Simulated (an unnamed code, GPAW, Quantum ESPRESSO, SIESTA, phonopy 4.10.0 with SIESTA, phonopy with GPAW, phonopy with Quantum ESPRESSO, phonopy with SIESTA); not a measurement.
# TePd (P6_3/mmc): frozen phonons in the unit cell, part 2 of 2

Aim: the zone-centre modes of TePd (P6_3/mmc) from the forces on displaced atoms, in more than one program.

Quantum ESPRESSO 7.5; DFT LDA, scalar-relativistic, plane waves, JTH PAW pseudopotentials (first level; the others are named where they enter).

So far, highest optical zone-centre mode (no LO-TO term) (cm⁻¹): step 5 (from forces to phonons, Quantum ESPRESSO LDA (own cell)) 190; step 8 (from forces to phonons, GPAW LDA (own cell)) 190.

In doubt: a PseudoDojo file used here is known to give poor structures and forces (steps 11, 12), which bears on pressures, cells, forces and phonons.

### 11. Displaced cells, SIESTA LDA DZP (own cell)

forces.py reads:

```python
import os
import numpy as np
from ase.io import read, write
from ase.units import Rydberg
from ase.calculators.siesta import Siesta
from ase.calculators.siesta.parameters import Species
from glob import glob

def calculator(label):
    return Siesta(label='siesta', directory=label, command='mpirun -n 4 siesta < PREFIX.fdf > PREFIX.out', xc='PW92', basis_set='DZP',
                  energy_shift=0.005 * Rydberg, mesh_cutoff=800 * Rydberg, spin='non-polarized', pseudo_path=os.path.abspath('pseudo'), symlink_pseudos=True,
                  species=[Species(symbol=e, basis_set='DZP', pseudopotential=e + '.psml') for e in ['Te', 'Pd']],
                  fdf_arguments={'kgrid.MonkhorstPack': ['12 0 0 0.0', '0 12 0 0.0', '0 0 8 0.0'], 'SCF.DM.Tolerance': 1e-6, 'MaxSCFIterations': 200, 'SCF.MustConverge': True,
                                 'ElectronicTemperature': '0.1 eV', 'SCF.Mixer.Weight': 0.2, 'SCF.Mixer.History': 8, 'Diag.ParallelOverK': True,
                                 'Grid.CellSampling': ['0.5 0.5 0.0', '0.5 0.0 0.5', '0.0 0.5 0.5']})

forces = []
for name in sorted(glob('POSCAR-*')):
    atoms = read(name, format='vasp')
    atoms.calc = calculator(name.replace('POSCAR', 'disp'))
    forces.append(atoms.get_forces())
    print(name, 'energy', round(atoms.get_potential_energy(), 6), 'eV  largest force', round(float(abs(forces[-1]).max()), 5), 'eV/A', flush=True)
np.save('forces.npy', np.array(forces))
```

POSCAR reads:

```
Te Pd
 1.0000000000000000
     4.1556847960042438    0.0000000000000000    0.0000000000000000
    -2.0778423980021223    3.5989286034604273    0.0000000000000000
     0.0000000000000000    0.0000000000000000    5.5984406000000000
 Te  Pd 
   2   2
Direct
  0.3333333333333333  0.6666666666666666  0.2500000000000000
  0.6666666666666665  0.3333333333333333  0.7500000000000000
  0.0000000000000000  0.0000000000000000  0.0000000000000000
  0.0000000000000000  0.0000000000000000  0.5000000000000000
```

displace.py reads:

```python
import phonopy
from phonopy.interface.calculator import read_crystal_structure, write_supercells_with_displacements

cell, info = read_crystal_structure('POSCAR', interface_mode='vasp')
ph = phonopy.Phonopy(cell, supercell_matrix=[1, 1, 1], primitive_matrix='P')
ph.generate_displacements(distance=0.02)
write_supercells_with_displacements('vasp', ph.supercell, ph.supercells_with_displacements)
ph.save('phonopy_disp.yaml')
print(len(ph.supercells_with_displacements), 'displaced supercells of', len(ph.supercell), 'atoms')
```

On the command line:

```
$ python displace.py
$ python forces.py
```

Worked out from the results:

| Item | Value |
| --- | --- |
| net force left over, by displaced cell | 3.00e-5, 9.00e-5 eV/Å |

The largest force components lie between 0.10 and 0.16 eV/Å.

### 12. From forces to phonons, SIESTA LDA DZP (own cell)

phonons.py reads:

```python
import numpy as np
import phonopy

ph = phonopy.load('phonopy_disp.yaml', produce_fc=False, is_nac=False)
f = np.load('forces.npy')
ph.forces = f - f.mean(axis=1, keepdims=True)
ph.produce_force_constants()
ph.symmetrize_force_constants()
ph.run_qpoints([[0, 0, 0]])
print('THz', np.round(ph.qpoints.frequencies[0], 3))
ph.set_irreps([0, 0, 0], degeneracy_tolerance=0.05)
ph.show_irreps()
```

On the command line:

```
$ python phonons.py
```

Worked out from the results:

```
highest optical zone-centre mode (no LO-TO term) : 202.0 cm⁻¹
lowest optical zone-centre mode                  : 100.9 cm⁻¹
```

No LO-TO term; unit eigenvectors of the mass-weighted matrix. Modes at Γ, with each element's share of the kinetic energy:

```csv
mode,frequency (cm⁻¹),Te %,Pd %
1,0.0,55,45
2,0.0,55,45
3,0.0,55,45
4,100.9,0,100
5,100.9,0,100
6,124.5,100,0
7,124.5,100,0
8,133.7,45,55
9,139.6,100,0
10,161.9,45,55
11,161.9,45,55
12,202.0,0,100
```

The highest optical mode goes from 190 cm⁻¹ in the first level to 202 cm⁻¹, in a cell 0.8 % larger.

### 13. Side by side: Quantum ESPRESSO LDA JTH PAW 40 (own cell) and SIESTA LDA DZP (own cell)

Modes are paired by rank here, not by symmetry.

Numbers from this step:

```
root-mean-square difference : 13.41 cm⁻¹
largest difference          : 17.41 cm⁻¹
```

Mode numbers are those of the first run; the acoustic modes at Γ are left out. Frequencies side by side, by row:

```csv
q (reciprocal lattice),mode,Quantum ESPRESSO LDA JTH PAW 40 (own cell) (cm⁻¹),SIESTA LDA DZP (own cell) (cm⁻¹)
0 0 0,4,85.8,100.9
0 0 0,5,85.8,100.9
0 0 0,6,113.3,124.5
0 0 0,7,113.3,124.5
0 0 0,8,123.8,133.7
0 0 0,9,131.2,139.6
0 0 0,10,144.5,161.9
0 0 0,11,144.5,161.9
0 0 0,12,190.3,202
```

The largest difference on the solved modes is 17.4 cm⁻¹, 9.1 % of the first level's highest frequency, between 144 and 162 cm⁻¹ as paired by rank.

### 14. All levels side by side

Results are set side by side.

Optical modes at the zone centre, no LO-TO term. Levels:

```csv
level,volume (Å³/atom),highest (cm⁻¹),median (cm⁻¹),lowest optical (cm⁻¹),imaginary modes
Quantum ESPRESSO LDA JTH PAW 40 (own cell),20.77,190.3,123.8,85.8,0
GPAW LDA 600 (own cell),20.45,189.7,117.8,77.2,0
SIESTA LDA DZP (own cell),20.93,202,133.7,100.9,0
```

The highest mode spans 189.7 to 202.0 cm⁻¹ over the rows.

### 15. Results

- space group after relaxation: P6_3/mmc
- highest and lowest optical mode, Quantum ESPRESSO LDA JTH PAW 40 (own cell): 190 and 86 cm⁻¹
- highest and lowest optical mode, GPAW LDA 600 (own cell): 190 and 77 cm⁻¹
- highest and lowest optical mode, SIESTA LDA DZP (own cell): 202 and 101 cm⁻¹
- highest optical zone-centre mode (no LO-TO term) (first level): 190.3 cm⁻¹

With Quantum ESPRESSO LDA the optical modes of TePd at the zone centre run from 86 to 190 cm⁻¹, so it is stable at Γ. Each in its own relaxed cell, GPAW LDA 600 misses Quantum ESPRESSO LDA JTH PAW 40 by 3.1 %, and SIESTA LDA DZP, the farthest, misses it by 7.0 % of its highest frequency (root mean square). GPAW LDA 600 (own cell) and SIESTA LDA DZP (own cell) stand 10.0 % apart by the same measure. Where modes are paired by rank, a crossing of modes can hide larger changes than these shares show. No row of the table has an imaginary mode at the zone centre; other wavevectors were not solved. These are harmonic frequencies at zero temperature: anharmonic shifts and linewidths and thermal expansion are left out. Spin-orbit coupling is left out, which can matter for the heavy elements here. In a metal the frequencies hang on the k mesh and the smearing, most of all near Kohn anomalies. The unnamed code's run uses PAW files made for PBE under another functional. The electrons are smeared by 0.1 eV in the forces, which acts like an electron temperature; in a metal or semimetal, modes can move by several per cent with it and with the k mesh.

[Host names and launcher messages were left out of these logs when they were recorded.]

[Logs are printed without paths, hosts, clocks, repeated set-up lines and the standing remarks that a program may print on its own settings, such as how far it seeks lower states.]

[Hosts, paths, dates, database ids (printed as entryN), source tags and the programs' standing remarks are cut or masked in the printed files.]
